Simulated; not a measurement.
# SiO2 (P3_121): Ti_Si, q = 0, part 2 of 2

How does the lattice of SiO2 (P3_121) respond to Ti_Si at charge 0, and which states lie at the filling edge? The model is a cell of 72 host atoms with 1 Si taken out and 1 Ti put in.

Plane-wave PAW DFT, r2SCAN; relaxation and single points of a defect supercell.

So far: The starting structure; Relaxing the atoms, r2SCAN.

### Step 3. Single point on the relaxed structure

Level of this step: plane-wave PAW DFT, r2SCAN; single point of a neutral defect supercell on the structure relaxed with r2SCAN; PAW set soft_1.

Defect states can disperse in a cell of this size, so the energy is taken again at a 2×2×2 shifted mesh, on the relaxed structure. This run also reports how far each state near the gap is spread.

The sampling is now a 2×2×2 shifted mesh.

q0.point/input.yaml reads:

```yaml
crystal:
  checkpoint: "../q0.relax.run"
  host: checkpoint
basis:
  ecutwfc: 500
  xc_grid: 2
hamiltonian:
  xc: r2scan
  pseudopotentials: { kind: paw, paw: { folder: soft_1 } }
kpoints:
  mp_grid: { grid: [2, 2, 2], shift: [0.5, 0.5, 0.5] }
scf:
  occupations: { method: fermi_dirac, width: 0.01 }
  max_iter: 60
output:
  forces: true
  eigenvalues: true
  charged_corrections:
    epsilon: [2.49, 2.49, 2.52]
    static_epsilon: [4.64, 4.64, 4.86]
    defect_position: [0.265514, 0.265514, 0.5]
  eigenstates: { localisation: true }
  populations: true
  band_densities: [{ bands: [v1, v1] }, { bands: [c1, c1] }]
  write_density: true
  write_potential: true
  volumetric_format: npy
checkpoint:
  read: "../q0.relax.run"
  write: "../q0.point.run"
  compress: false
  write_wavefunctions: false
  write_every: 100000
```

The run is started by

```bash
$ dft run input.yaml --threads 8 --pin off --max-ram 22609MiB --backend cpu --events-out ev --progress --plain --runs-dir out
```

Numbers of over 12 decimals in the logs are rounded to 6 here.

What it wrote:

```text
[...]
crystal.checkpoint: the structure is that of <dir>, a `relax` run, at its step 6: its result, under r2scan at a charge of 0 e; 72 atoms read, 0 with a starting moment; crystal.structure_sha256 for this input is
[...]
Crystal: 72 atoms, lattice volume = 908.797 Å³
Basis set: ecut = 500 eV, 23025 PW (Γ), exchange–correlation on 144×144×160 points (8 copies of the dense FFT grid, shifted against one another)
Bands: 268, of which v1, the nominal top of the filled ones, is band 196 counted from 1 (195 counted from 0)
Symmetry: 1 space group operations
[...]
k-points: 4 of 8 (time reversal used)
[...]
Stability of the state it starts from, as read at its close in the unpolarized treatment: not read negative (Ritz values of 1 − χ₀K, real part plus size of imaginary part, from 0.95 to 1.3, by its mixing steps under no symmetry)
[...]
SCF iter   4: F=-44587.940686 eV  HF=-44587.940686 eV  |F-HF|=3.35e-8  |Δ(HF+E_count)|=   6.11e-8  Δρ=2.90e-6  dr2=8.14e-8  dr2_τ=6.11e-9  ethr=2.55e-11  ⟨swp⟩=12.0  Hψ=8412  notcnv=0
SCF 1 converged in 4 iterations: F = -44587.940686 eV  dr2 = 8.14e-8
[...]
SCF converged after 4 iterations
Free energy (F): -44587.940686 eV
[...]
Internal energy: -44587.940686 eV  (E = F + TS)
E sigma→0 (E₀):  -44587.940686 eV
Fermi energy:    4.730046 eV
[...]
--- Forces (eV/Å), atoms counted from 1 ---
  atom   1  Si    -0.00231743    -0.00201096     0.00021454
  atom   2  Si    -0.00261253    -0.00092962    -0.00231034
  [... 1 atom left out ...]
  atom   4  O      0.00602767    -0.00203006     0.00802627
  [... 4 atoms left out ...]
  atom   9  O      0.00497421    -0.00140541    -0.00297945
  atom  10  Ti    -0.00623065    -0.01019153    -0.00195511
  [... 1 atom left out ...]
  atom  12  Si     0.00148245    -0.00220726     0.00294093
  [... 1 atom left out ...]
  atom  14  O     -0.00287907     0.00627617     0.00507261
  [... 1 atom left out ...]
  atom  16  O     -0.00433951     0.00369222    -0.00739126
  [... 13 atoms left out ...]
  atom  30  Si     0.00206367    -0.00474372    -0.00022574
  [... 1 atom left out ...]
  atom  32  O     -0.00125791    -0.00039056    -0.00048102
  [... 5 atoms left out ...]
  atom  38  Si    -0.00447279    -0.00099695    -0.00101310
  [... 34 atoms left out ...]
  max |Σ_I F_I| component: 1.65e-3 eV/Å
--- Band table (eV) ---
[...]
[... further k-points left out ...]
--- Löwdin populations: 72 sites ---
  site symbol       q [e]
     0     Si      2.1981
     1     Si      2.2238
  [... 1 atom left out ...]
     3      O      6.7323
  [... 4 atoms left out ...]
     8      O      6.7298
     9     Ti     10.4586
  [... 1 atom left out ...]
    11     Si      2.2238
  [... 1 atom left out ...]
    13      O      6.7297
  [... 1 atom left out ...]
    15      O      6.7323
  [... 13 atoms left out ...]
    29     Si      2.2230
  [... 1 atom left out ...]
    31      O      6.7929
  [... 5 atoms left out ...]
    37     Si      2.2230
  [... 34 atoms left out ...]
  spilling = 0.013033 (of n_electrons = 392.000000)
--- Band densities, each state counted as filled ---
  window                                       electrons  max residual (eV)  cut levels
  bands: [v1, v1]                               2.000000             3.4e-9           0
  bands: [c1, c1]                               2.000000             7.5e-5           0
```

Wall time 63 s (8 threads of Arm Neoverse V2, shared host); peak memory 5.6 GiB.

In the SCF lines HF is the Harris–Foulkes energy and dr2 the Hartree energy of the density residual, in eV; the loop may stop once dr2 is under the threshold and the program's other checks hold. Hψ counts applications of the Hamiltonian.

Under r2SCAN at a 2×2×2 shifted mesh the largest force component on this structure is 0.01 eV/Å.

States next to the filling edge at the first k-point, on the run's own zero (eigenstates.tsv). The participation number counts the atoms that a state is spread over, of 72; bands count from 0.

| spin | band | energy (eV) | occupation | participation | largest share on | share |
| --- | --- | --- | --- | --- | --- | --- |
| both | 190 | 1.978 | 2.00 | 38.1 | O5 | 0.04 |
| both | 191 | 2.004 | 2.00 | 39.4 | O54 | 0.05 |
| both | 192 | 2.029 | 2.00 | 45.1 | O22 | 0.04 |
| both | 193 | 2.041 | 2.00 | 41.6 | O23 | 0.05 |
| both | 194 | 2.065 | 2.00 | 44.0 | O54 | 0.04 |
| both | 195 | 2.078 | 2.00 | 35.6 | O16 | 0.06 |
| both | 196 | 7.366 | 0.00 | 1.7 | Ti10 | 0.75 |
| both | 197 | 7.404 | 0.00 | 1.7 | Ti10 | 0.75 |
| both | 198 | 8.359 | 0.00 | 2.0 | Ti10 | 0.69 |
| both | 199 | 8.538 | 0.00 | 2.1 | Ti10 | 0.69 |
| both | 200 | 8.622 | 0.00 | 2.1 | Ti10 | 0.67 |

Under r2SCAN at the first k-point of a 2×2×2 shifted mesh, the highest filled state is spread over 36 of 72 atoms, and the lowest empty one, 5.29 eV above it, is spread over 2 of 72 atoms.

Valence electrons by atom (Löwdin), nearest atoms first, with the excess over far atoms of the same element, which can also hold differences between inequivalent host sites (the log counts sites from 0):

| atom | distance from the centre (Å) | electrons | excess |
| --- | --- | --- | --- |
| Ti10 | 0.09 | 10.459 | - |
| O16 | 1.75 | 6.732 | -0.059 |
| O4 | 1.75 | 6.732 | -0.059 |
| O9 | 1.84 | 6.730 | -0.061 |
| O14 | 1.85 | 6.730 | -0.061 |
| Si12 | 3.12 | 2.224 | 0.024 |
| Si2 | 3.13 | 2.224 | 0.024 |
| Si38 | 3.20 | 2.223 | 0.024 |

Smooth density of the highest filled band in the ac plane at fractional y = 0.266, through the centre, with atoms of Si and O and Ti within 0.45 Å of it.

Ten steps, logarithmic in the rise over the least value, from '0' (0.000 Å⁻³) to '9' (0.060 Å⁻³), each cell a mean:
```
3012221002478630012210014896
2024543103687410146641035885
0024786302565100369862024541
0014675300232100257752001210
0001332100000000013321000000
1210000000000012100000000000
3431000010001123210000000012
3321001222111233210000100012
1110001232110111000001110001
0000000122100000000000110000
1000001110012210000000000121
2000013331256642000000002465
4101222321479952001110012797
2013543101489841023431035786
0025886301356310136763024541
0036886310123200035653001221
0113554200000000012331000000
2320111000000002210000000000
3431000000000245431000000011
2331000111001245431000110011
1110001222100123210001211000
0000000121000000000001110000
0000000000011100000000000111
1000000000245310000000002454
```
Columns run along a (9.8 Å), rows up along c (10.8 Å). Atoms in or near the plane, at fractional coordinates: Si at (0.27, 0.00), Si at (0.00, 0.33), O at (0.46, 0.44), Ti at (0.27, 0.50), Si at (0.00, 0.83), O at (0.43, 0.94), Si at (0.77, 0.00), Si at (0.51, 0.33), O at (0.94, 0.44), Si at (0.77, 0.50), Si at (0.50, 0.83), O at (0.93, 0.94).

Smooth density of the lowest empty band in the ac plane at fractional y = 0.266, through the centre, with atoms of Si and O and Ti within 0.45 Å of it.

Values in Å⁻³, 13 rows by 16 columns, each cell a mean:
```
0.0 0.0 0.0 0.0 0.0 0.0 0.0 0.0 0.0 0.0 0.0 0.0 0.0 0.0 0.0 0.0
0.0 0.0 0.0 0.0 0.0 0.0 0.0 0.0 0.0 0.0 0.0 0.0 0.0 0.0 0.0 0.0
0.0 0.0 0.0 0.0 0.0 0.0 0.0 0.0 0.0 0.0 0.0 0.0 0.0 0.0 0.0 0.0
0.0 0.0 0.0 0.0 0.0 0.0 0.0 0.0 0.0 0.0 0.0 0.0 0.0 0.0 0.0 0.0
0.0 0.0 0.0 0.0 0.0 0.0 0.0 0.0 0.0 0.0 0.0 0.0 0.0 0.0 0.0 0.0
0.0 0.0 0.0 0.2 0.7 0.1 0.0 0.0 0.0 0.0 0.0 0.0 0.0 0.0 0.0 0.0
0.0 0.0 0.0 0.3 1.3 0.3 0.0 0.0 0.0 0.0 0.0 0.0 0.0 0.0 0.0 0.0
0.0 0.0 0.0 0.0 0.5 0.2 0.0 0.0 0.0 0.0 0.0 0.0 0.0 0.0 0.0 0.0
0.0 0.0 0.0 0.0 0.0 0.0 0.0 0.0 0.0 0.0 0.0 0.0 0.0 0.0 0.0 0.0
0.0 0.0 0.0 0.0 0.0 0.0 0.0 0.0 0.0 0.0 0.0 0.0 0.0 0.0 0.0 0.0
0.0 0.0 0.0 0.0 0.0 0.0 0.0 0.0 0.0 0.0 0.0 0.0 0.0 0.0 0.0 0.0
0.0 0.0 0.0 0.0 0.0 0.0 0.0 0.0 0.0 0.0 0.0 0.0 0.0 0.0 0.0 0.0
0.0 0.0 0.0 0.0 0.0 0.0 0.0 0.0 0.0 0.0 0.0 0.0 0.0 0.0 0.0 0.0
```
Columns run along a (9.8 Å), rows up along c (10.8 Å). Atoms in or near the plane, at fractional coordinates: Si at (0.27, 0.00), Si at (0.00, 0.33), O at (0.46, 0.44), Ti at (0.27, 0.50), Si at (0.00, 0.83), O at (0.43, 0.94), Si at (0.77, 0.00), Si at (0.51, 0.33), O at (0.94, 0.44), Si at (0.77, 0.50), Si at (0.50, 0.83), O at (0.93, 0.94).

Electrostatic potential energy in the ac plane at fractional y = 0.266, through the centre, with atoms of Si and O and Ti within 0.45 Å of it. With pseudopotentials it is smooth inside the atoms' cores, unlike the true potential.

Ten even steps from '0' (-33 eV) to '9' (10 eV), each cell a mean:
```
9999841212301699998412122015
7787444346200377875443362003
1255126888743212552268887432
2116669999984020266799999840
1027999999985110379999999851
3468999999987544789999999875
8889999999999877899999999998
9999999999999999999999999999
9999999999999999999999999999
9999987667899999999887789999
9999852003789999998631147999
9999730000578999998404305779
9999840001531389998512213114
7888764235610067887543363002
2366337888864322464368888533
1036568999986111156689999740
1037899999986210168999999740
3468999999998633589999999874
7889999999999877899999999998
9999999999999999999999999999
9999999999999999999999999999
9999987778999999999877789999
9999862114799999998621147999
9999831531678999998314316789
```
Columns run along a (9.8 Å; values clipped at the 3rd and 97th percentile), rows up along c (10.8 Å). Atoms in or near the plane, at fractional coordinates: Si at (0.27, 0.00), Si at (0.00, 0.33), O at (0.46, 0.44), Ti at (0.27, 0.50), Si at (0.00, 0.83), O at (0.43, 0.94), Si at (0.77, 0.00), Si at (0.51, 0.33), O at (0.94, 0.44), Si at (0.77, 0.50), Si at (0.50, 0.83), O at (0.93, 0.94).

From the caveats of place-levels on the r2SCAN run of this state at a 2×2×2 shifted mesh, each cut to its opening words:

- charge 0: its displacements don't fall off away from the defect: farther atoms stand 0.057 Å off the host's places

### Step 4. Summary of results

```yaml
charge: 0
total_moment: none, the run has no spin polarisation
energy_gained_in_the_first_finished_relaxation_of_this_state_as_set_up: 6.16 eV, from the randomly displaced start
largest_displacement_from_the_ideal_sites: 0.26 Å
neighbours_of_ti10: O 1.79, O 1.79, O 1.80, O 1.80, Si 3.17, Si 3.17, Si 3.18, Si 3.18 Å
move_of_ti10_off_its_site: 0.10 Å
highest_filled_state_at_the_first_k_point: spread over 36 of 72 atoms
lowest_empty_state_at_the_first_k_point: 5.29 eV above it, spread over 2 of 72 atoms
```

What this shows: At charge 0 the cell relaxes by 6.16 eV from its start (a figure that depends in part on that start) in its first finished relaxation; after the last one (r2SCAN) atoms stand up to 0.26 Å from the ideal sites; at the first k-point the highest filled state is spread over 36 of 72 atoms and the lowest empty one lies 5.29 eV above it. place-levels (r2SCAN) holds charge 0 at 0 μB, and puts (+1/0) at 0.00 eV (with band filling) and (0/−1) at 5.77 eV above the valence top, with a gap of 6.60 eV. The energy fell by 6.164 eV from the randomly displaced start; against the sites as typed, O14 ends farthest off, by 0.26 Å, once the mean shift is taken out. Limits: r2SCAN makes the gap too small and tends to spread out bound carriers.

[Logs are printed without paths, hosts, clocks, repeated set-up lines and the standing remarks that a program may print on its own settings, such as how far it seeks lower states.]

[Hosts, paths, dates, database ids (printed as entryN), source tags and the programs' standing remarks are cut or masked in the printed files.]

[A defect's name tells the site on which it was built; relaxed atoms can leave that site.]

[For some hosts the program warned that the k-mesh of the response run may be too coarse for force constants and the static dielectric constant; such warnings are not shown here.]
